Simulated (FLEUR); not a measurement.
# Collinear magnetic orders of TbZn with FLEUR, part 2 of 3

Does TbZn prefer parallel or opposed moments?

FLEUR MaX-R8.1; PBE with U = 6 eV on Tb f; all-electron FLAPW, Dirac cores, scalar-relativistic bands.

So far, largest spin moment in the muffin-tin sphere (μB): step 2 (order 1, typed as ferro +) 6.32.

## 3. Run 2 (antiferro q=(0,0,1/2) +-)

Reversing part of the moments tests the sign of the couplings between them.

This order needs a doubled cell of 4 atoms. The mesh is halved along the doubled vector, so that both cells sample the same points. The k list default-1 (kpts.xml, not shown) is a Γ-centred 6×6×3 mesh.

File inp.xml:

```
<?xml version="1.0" encoding="UTF-8" standalone="no"?>
<fleurInput fleurInputVersion="0.39">
   <comment>
      TbZn
   </comment>
   <calculationSetup>
      <cutoffs Kmax="3.6" Gmax="10.8" GmaxXC="10.8" numbands="0"/>
      <scfLoop itmax="130" minDistance="0.0001" maxIterBroyd="15" imix="Anderson" alpha="0.05" precondParam="0.0" spinf="2.0" sdNocoIR="T"/>
      <coreElectrons ctail="T" frcor="F" kcrel="0" coretail_lmax="0"/>
      <xcFunctional name="pbe" relativisticCorrections="F"/>
      <magnetism jspins="2"/>
      <soc l_soc="F" theta="0.0" phi="0.0" spav="F"/>
      <expertModes spex="0" secvar="F"/>
      <geometryOptimization l_f="F" forcealpha="1.0" forcemix="BFGS" epsdisp="0.00001" epsforce="0.00001"/>
      <ldaU l_linMix="F" mixParam="0.05" spinf="1.0"/>
   </calculationSetup>
   <cell>
      <bzIntegration valenceElectrons="62.0" mode="hist" fermiSmearingEnergy="0.00293995">
         <kPointListSelection listName="default-1"/>
         <xi:include xmlns:xi="http://www.w3.org/2001/XInclude" href="kpts.xml"> </xi:include>
      </bzIntegration>
      <xi:include xmlns:xi="http://www.w3.org/2001/XInclude" href="sym.xml"> </xi:include>
      <bulkLattice scale="1.0">
         <bravaisMatrix>
            <row-1>    6.7387633603235990     0.0000000000000000     0.0000000000000000</row-1>
            <row-2>    0.0000000000000000     6.7387633603235990     0.0000000000000000</row-2>
            <row-3>    0.0000000000000000     0.0000000000000000    13.4775267206471980</row-3>
         </bravaisMatrix>
      </bulkLattice>
   </cell>
   <atomSpecies>
      <species name="Terbium (T6.000" element="Tb" atomicNumber="65">
         <mtSphere radius="2.8" gridPoints="925" logIncrement="0.014"/>
         <atomicCutoffs lmax="10" lnonsphr="8"/>
         <electronConfig flipSpins="F">
            <coreConfig>(1s1/2) (2s1/2) (2p1/2) (2p3/2) (3s1/2) (3p1/2) (3p3/2) (4s1/2) (3d3/2) (3d5/2) (4p1/2) (4p3/2) (4d3/2) (4d5/2)</coreConfig>
            <valenceConfig>(5s1/2) (5p1/2) (5p3/2) (6s1/2) (4f5/2) (4f7/2)</valenceConfig>
            <stateOccupation state="(4f5/2)" spinUp="3.0" spinDown="0.8571428571429"/>
            <stateOccupation state="(4f7/2)" spinUp="4.0" spinDown="1.1428571428571"/>
         </electronConfig>
         <energyParameters s="6" p="6" d="5" f="4"/>
         <ldaU l="3" U="6.0" J="0.0" l_amf="F"/>
         <lo type="SCLO" l="0" n="5" eDeriv="0"/>
         <lo type="SCLO" l="1" n="5" eDeriv="0"/>
      </species>
      <species name="Terbium (T-6.000" element="Tb" atomicNumber="65">
         <mtSphere radius="2.8" gridPoints="925" logIncrement="0.014"/>
         <atomicCutoffs lmax="10" lnonsphr="8"/>
         <electronConfig flipSpins="F">
            <coreConfig>(1s1/2) (2s1/2) (2p1/2) (2p3/2) (3s1/2) (3p1/2) (3p3/2) (4s1/2) (3d3/2) (3d5/2) (4p1/2) (4p3/2) (4d3/2) (4d5/2)</coreConfig>
            <valenceConfig>(5s1/2) (5p1/2) (5p3/2) (6s1/2) (4f5/2) (4f7/2)</valenceConfig>
            <stateOccupation state="(4f5/2)" spinUp="0.8571428571429" spinDown="3.0"/>
            <stateOccupation state="(4f7/2)" spinUp="1.1428571428571" spinDown="4.0"/>
         </electronConfig>
         <energyParameters s="6" p="6" d="5" f="4"/>
         <ldaU l="3" U="6.0" J="0.0" l_amf="F"/>
         <lo type="SCLO" l="0" n="5" eDeriv="0"/>
         <lo type="SCLO" l="1" n="5" eDeriv="0"/>
      </species>
      <species name="Zinc (Zn)" element="Zn" atomicNumber="30">
         <mtSphere radius="2.8" gridPoints="925" logIncrement="0.014"/>
         <atomicCutoffs lmax="10" lnonsphr="8"/>
         <electronConfig flipSpins="F">
            <coreConfig>(1s1/2) (2s1/2) (2p1/2) (2p3/2) (3s1/2) (3p1/2) (3p3/2)</coreConfig>
            <valenceConfig>(4s1/2) (3d3/2) (3d5/2)</valenceConfig>
         </electronConfig>
         <energyParameters s="4" p="4" d="3" f="4"/>
      </species>
   </atomSpecies>
   <atomGroups>
      <atomGroup species="Terbium (T6.000">
         <relPos label="                   1">.0000000000 .0000000000 .0000000000</relPos>
         <force calculate="T" relaxXYZ="TTT"/>
      </atomGroup>
      <atomGroup species="Terbium (T-6.000">
         <relPos label="                   2">.0000000000 .0000000000 1.000/2.000</relPos>
         <force calculate="T" relaxXYZ="TTT"/>
      </atomGroup>
      <atomGroup species="Zinc (Zn)">
         <relPos label="                   3">1.000/2.000 1.000/2.000 1.000/4.000</relPos>
         <relPos label="                   4">1.000/2.000 1.000/2.000 -1.000/4.000</relPos>
         <force calculate="T" relaxXYZ="TTT"/>
      </atomGroup>
   </atomGroups>
   <output dos="F" band="F" slice="F">
      <bandDOS minEnergy="-.5*Htr" maxEnergy="0.5*Htr" sigma="0.015" storeEVData="T"/>
      <plotting iplot="0" polar="F">
         <plot TwoD="T" vec1="  1.0  0.0  0.0" vec2="  0.0  1.0  0.0" vec3="  0.0  0.0  1.0" zero="  0.0  0.0  0.0" file="plot"/>
      </plotting>
      <moessbauerParams electricFieldGradient="F" isomerShift="F" coreHyperfine="F" valenceHyperfine="F"/>
   </output>
</fleurInput>
```

File crystal.txt:

```
TbZn
&input film=F cartesian=F /
3.56600000000  0.00000000000  0.00000000000
0.00000000000  3.56600000000  0.00000000000
0.00000000000  0.00000000000  7.13200000000
1.8897261246
1.0 1.0 1.0

4
65 0.00000000000  0.00000000000  0.00000000000 : 6.000
65 0.00000000000  0.00000000000  0.50000000000 : -6.000
30 0.50000000000  0.50000000000  0.25000000000
30 0.50000000000  0.50000000000  0.75000000000

&kpt div1=6 div2=6 div3=3 gamma=T /
```

On the command line:

```bash
OMP_NUM_THREADS=1 inpgen -f crystal.txt > inpgen.log  # inp.xml is then edited as shown
OMP_NUM_THREADS=1 mpirun -n 4 fleur_MPI > fleur.log
```

The program printed:

```text
[banner, memory and clock lines left out]
Welcome to FLEUR        (www.flapw.de)
      MaX-Release 8.1          (www.max-centre.eu)

 ========== k-point set info ==========
 Selected k-point list: default-1
 k-point list type: mesh
 6 x 6 x 3
 Number of k points: 20

 ------------Calculation Setup---------------------------
 Number of PE/node        :            4
 Number of OMP-threads    :            1
 k-points in parallel     :            4
 pe's per k-point         :            1
 No of k-point loops      :            5
 Eigenvalue solver        :       lapack
 Number of basis functions:          540
 Approximate size of matrices (H+S) per k-point:         0.004 GB
 Iteration:     1   Distance:      44.42186601 me/bohr^3
 Iteration:     2   Distance:      34.87114072 me/bohr^3
 Iteration:     3   Distance:      34.27953855 me/bohr^3
 Iteration:     4   Distance:      26.37799912 me/bohr^3
 Iteration:     5   Distance:      13.04394153 me/bohr^3
 Iteration:     6   Distance:       5.66409382 me/bohr^3
 Iteration:     7   Distance:       2.70786729 me/bohr^3
 Iteration:     8   Distance:       0.93219839 me/bohr^3
 Iteration:     9   Distance:       0.87227227 me/bohr^3
 Iteration:    10   Distance:       0.19430140 me/bohr^3
 Iteration:    11   Distance:       0.19202539 me/bohr^3
 Iteration:    12   Distance:       0.14407550 me/bohr^3
 Iteration:    13   Distance:       0.03130739 me/bohr^3
 Iteration:    14   Distance:       0.03580099 me/bohr^3
 Iteration:    15   Distance:       0.00866543 me/bohr^3
 Iteration:    16   Distance:       0.00837400 me/bohr^3
 Iteration:    17   Distance:       0.00442936 me/bohr^3
 Iteration:    18   Distance:       0.00136708 me/bohr^3
 Iteration:    19   Distance:       0.00044532 me/bohr^3
 Iteration:    20   Distance:       0.00022295 me/bohr^3
 Iteration:    21   Distance:       0.00019235 me/bohr^3
 Iteration:    22   Distance:       0.00005423 me/bohr^3

 ********************************************************************
 Run finished successfully
 Stop message:
   all done
 ********************************************************************

--- out.xml (last complete iteration) ---
<iteration numberForCurrentRun="   22" overallNumber="   22">
         [... left out ...]
         <bandgap value="0.0071190146" units="eV"/>
         <sumValenceSingleParticleEnergies value="-9.1861019846" units="Htr"/>
         <FermiEnergy value="0.2911783498" units="Htr"/>
         <valenceDensity>
            <mtCharges spin="1">
               <mtCharge atomType="1" total="11.6646816" s="1.1131978" p="3.0063213" d="0.5698570" f="6.9738590"/>
               <mtCharge atomType="2" total="5.4059227" s="1.0957991" p="2.9749852" d="0.3246805" f="1.0090271"/>
               <mtCharge atomType="3" total="5.8706930" s="0.5122909" p="0.4004439" d="4.9495404" f="0.0057315"/>
            </mtCharges>
            <mtCharges spin="2">
               <mtCharge atomType="1" total="5.4059226" s="1.0957991" p="2.9749852" d="0.3246804" f="1.0090270"/>
               <mtCharge atomType="2" total="11.6646818" s="1.1131978" p="3.0063213" d="0.5698572" f="6.9738590"/>
               <mtCharge atomType="3" total="5.8706930" s="0.5122909" p="0.4004439" d="4.9495404" f="0.0057315"/>
            </mtCharges>
            <spinDependentCharge spin="1" total="30.9999999" interstitial="2.1880095" mtSpheres="28.8119904"/>
            <spinDependentCharge spin="2" total="31.0000001" interstitial="2.1880095" mtSpheres="28.8119905"/>
            <totalCharge value="62.0000000000"/>
         </valenceDensity>
         [... left out ...]
         <magneticMomentsInMTSpheres units="muBohr">
            <globalMagMoment atomType="1" vec="0.00000   0.00000   6.25876"/>
            <localMagMoment atomType="1" vec="0.00000   0.00000   6.25876"/>
            <globalMagMoment atomType="2" vec="0.00000   0.00000  -6.25876"/>
            <localMagMoment atomType="2" vec="0.00000   0.00000  -6.25876"/>
            <globalMagMoment atomType="3" vec="0.00000   0.00000   0.00000"/>
            <localMagMoment atomType="3" vec="0.00000   0.00000   0.00000"/>
         </magneticMomentsInMTSpheres>
         [... left out ...]
         <totalEnergy value="   -27030.4922326199" units="Htr">
            <sumOfEigenvalues value="   -16473.8123638828">
               <coreElectrons value="-16464.6262618982"/>
               <valenceElectrons value="-9.1861019846"/>
            </sumOfEigenvalues>
            <densityCoulombPotentialIntegral value="-44908.0179604391"/>
            <densityEffectivePotentialIntegral value="-45767.3473966802"/>
            <chargeDenXCDenIntegral value="-658.1619534487"/>
            <FockExchangeEnergyValence value="0.0000000000"/>
            <FockExchangeEnergyCore value="0.0000000000"/>
         [... left out ...]
            <dftUCorrection value="-1.7479032995"/>
            <tkbTimesEntropy value="0.0025946637"/>
            <freeEnergy value="-27030.4948272836"/>
            <extrapolationTo0K value="-27030.4935299518"/>
         </totalEnergy>
         [... left out ...]
         <ldaUDensityMatrixConvergence>
            <distance spin="1" distance="0.000000"/>
            <distance spin="2" distance="0.000000"/>
         </ldaUDensityMatrixConvergence>
         <densityConvergence units="me/bohr^3">
            <chargeDensity spin="1" distance="0.0000377154"/>
            <chargeDensity spin="2" distance="0.0000384013"/>
            <overallChargeDensity distance="0.0000534157"/>
            <spinDensity distance="0.0000542309"/>
         </densityConvergence>
      </iteration>
```

Run time: 53 s. Hardware: 4 MPI ranks of Intel Xeon Platinum 8259CL at 2.50GHz (Skylake/Cascade Lake), shared host; peak memory 0.38 GiB; 3.5 min of CPU time.

Spin moment in the muffin-tin sphere by atom:

```tsv
atom	spin moment in the muffin-tin sphere (μB)
Tb1	6.26
Tb2	-6.26
Zn3	0.00
Zn4	0.00
```

This step gave:

- free energy: -735537.2352 eV
- program's band gap on this mesh (in a metal only a level spacing): 0.007119 eV
- magnetization: 0 μB
- final state: antiferromagnetic

It lies 32.6 meV a seeded atom over the first start, and its largest moment is 6.26 μB against 6.32 μB.

## 4. Order 3, typed as antiferro q=(0,1/2,1/2) +-

Another pattern of signs weighs the neighbour shells otherwise.

The cell is doubled to 4 atoms to hold this order. The mesh is halved along the doubled vector, so that both cells sample the same points. The k list default-1 (kpts.xml, not shown) is a Γ-centred 6×3×6 mesh.

Edit inp.xml of step 3 so:

```diff
@@ -25,4 +25,4 @@
             <row-1>    6.7387633603235990     0.0000000000000000     0.0000000000000000</row-1>
-            <row-2>    0.0000000000000000     6.7387633603235990     0.0000000000000000</row-2>
-            <row-3>    0.0000000000000000     0.0000000000000000    13.4775267206471980</row-3>
+            <row-2>    0.0000000000000000    13.4775267206471980     0.0000000000000000</row-2>
+            <row-3>    0.0000000000000000     6.7387633603235990     6.7387633603235990</row-3>
          </bravaisMatrix>
@@ -75,3 +75,3 @@
       <atomGroup species="Terbium (T-6.000">
-         <relPos label="                   2">.0000000000 .0000000000 1.000/2.000</relPos>
+         <relPos label="                   2">.0000000000 1.000/2.000 .0000000000</relPos>
          <force calculate="T" relaxXYZ="TTT"/>
@@ -79,4 +79,4 @@
       <atomGroup species="Zinc (Zn)">
-         <relPos label="                   3">1.000/2.000 1.000/2.000 1.000/4.000</relPos>
-         <relPos label="                   4">1.000/2.000 1.000/2.000 -1.000/4.000</relPos>
+         <relPos label="                   3">1.000/2.000 .0000000000 1.000/2.000</relPos>
+         <relPos label="                   4">1.000/2.000 1.000/2.000 1.000/2.000</relPos>
          <force calculate="T" relaxXYZ="TTT"/>
```

File crystal.txt:

```
TbZn
&input film=F cartesian=F /
3.56600000000  0.00000000000  0.00000000000
0.00000000000  7.13200000000  0.00000000000
0.00000000000  3.56600000000  3.56600000000
1.8897261246
1.0 1.0 1.0

4
65 0.00000000000  0.00000000000  0.00000000000 : 6.000
65 0.00000000000  0.50000000000  0.00000000000 : -6.000
30 0.50000000000  0.00000000000  0.50000000000
30 0.50000000000  0.50000000000  0.50000000000

&kpt div1=6 div2=3 div3=6 gamma=T /
```

The program printed:

```text
[banner, memory and clock lines left out]
Welcome to FLEUR        (www.flapw.de)
      MaX-Release 8.1          (www.max-centre.eu)

 ========== k-point set info ==========
 Selected k-point list: default-1
 k-point list type: mesh
 6 x 3 x 6
 Number of k points: 32

 [... set-up left out ...]
 Iteration:     1   Distance:      44.58913537 me/bohr^3
 Iteration:     2   Distance:      34.83400529 me/bohr^3
 Iteration:     3   Distance:      34.23867004 me/bohr^3
 Iteration:     4   Distance:      26.33596106 me/bohr^3
 Iteration:     5   Distance:      13.47364695 me/bohr^3
[...]
[... left out ...]
            <freeEnergy value="-27030.4928195728"/>
            <extrapolationTo0K value="-27030.4910979557"/>
         </totalEnergy>
         [... left out ...]
         <ldaUDensityMatrixConvergence>
            <distance spin="1" distance="0.000000"/>
            <distance spin="2" distance="0.000000"/>
         </ldaUDensityMatrixConvergence>
         <densityConvergence units="me/bohr^3">
            <chargeDensity spin="1" distance="0.0000153201"/>
            <chargeDensity spin="2" distance="0.0000153272"/>
            <overallChargeDensity distance="0.0000188657"/>
            <spinDensity distance="0.0000241524"/>
         </densityConvergence>
      </iteration>
```

Wall time 86 s (4 MPI ranks); peak memory 0.44 GiB.

Spin moment in the muffin-tin sphere by atom:

```tsv
atom	spin moment in the muffin-tin sphere (μB)
Tb1	6.21
Tb2	-6.21
Zn3	0.00
Zn4	0.00
```

This step gave:

```
free energy                                                       : -735537.1805 eV
program's band gap on this mesh (in a metal only a level spacing) : 9.00e-10 eV
magnetization                                                     : 0 μB
final state                                                       : antiferromagnetic
```

It lies 59.9 meV a seeded atom over the first start, and its largest moment is 6.21 μB against 6.32 μB.

## 5. Ranking

Free energies are divided by the number of seeded atoms, so that cells of unlike size compare. Wavevectors q in the names are fractions of the primitive cell's reciprocal vectors.

Orders:

```tsv
start	final state	typed order kept	energy over the lowest (meV a seeded atom)	largest sphere moment (μB)	net moment (μB a primitive cell)	mesh matched	CPU time (s)
ferro +	ferromagnetic	yes	0	6.319	6.622	yes	90.18
antiferro q=(0,0,1/2) +-	antiferromagnetic	yes	32.56	6.259	0	yes	213
antiferro q=(0,1/2,1/2) +-	antiferromagnetic	yes	59.88	6.215	0	yes	344.1
```

(Part 2 of 3 ends here.)

[Logs and program files are shortened in this print: banners, set-up blocks, solver, clock and traceback lines can be left out without a mark of their own.]

[Logs are printed without paths, hosts, clocks, repeated set-up lines and the standing remarks that a program may print on its own settings, such as how far it seeks lower states.]

[Hosts, paths, dates, database ids (printed as entryN), source tags and the programs' standing remarks are cut or masked in the printed files.]

[Where a cell is said to come from a database of computed structures, the database is the Materials Project.]
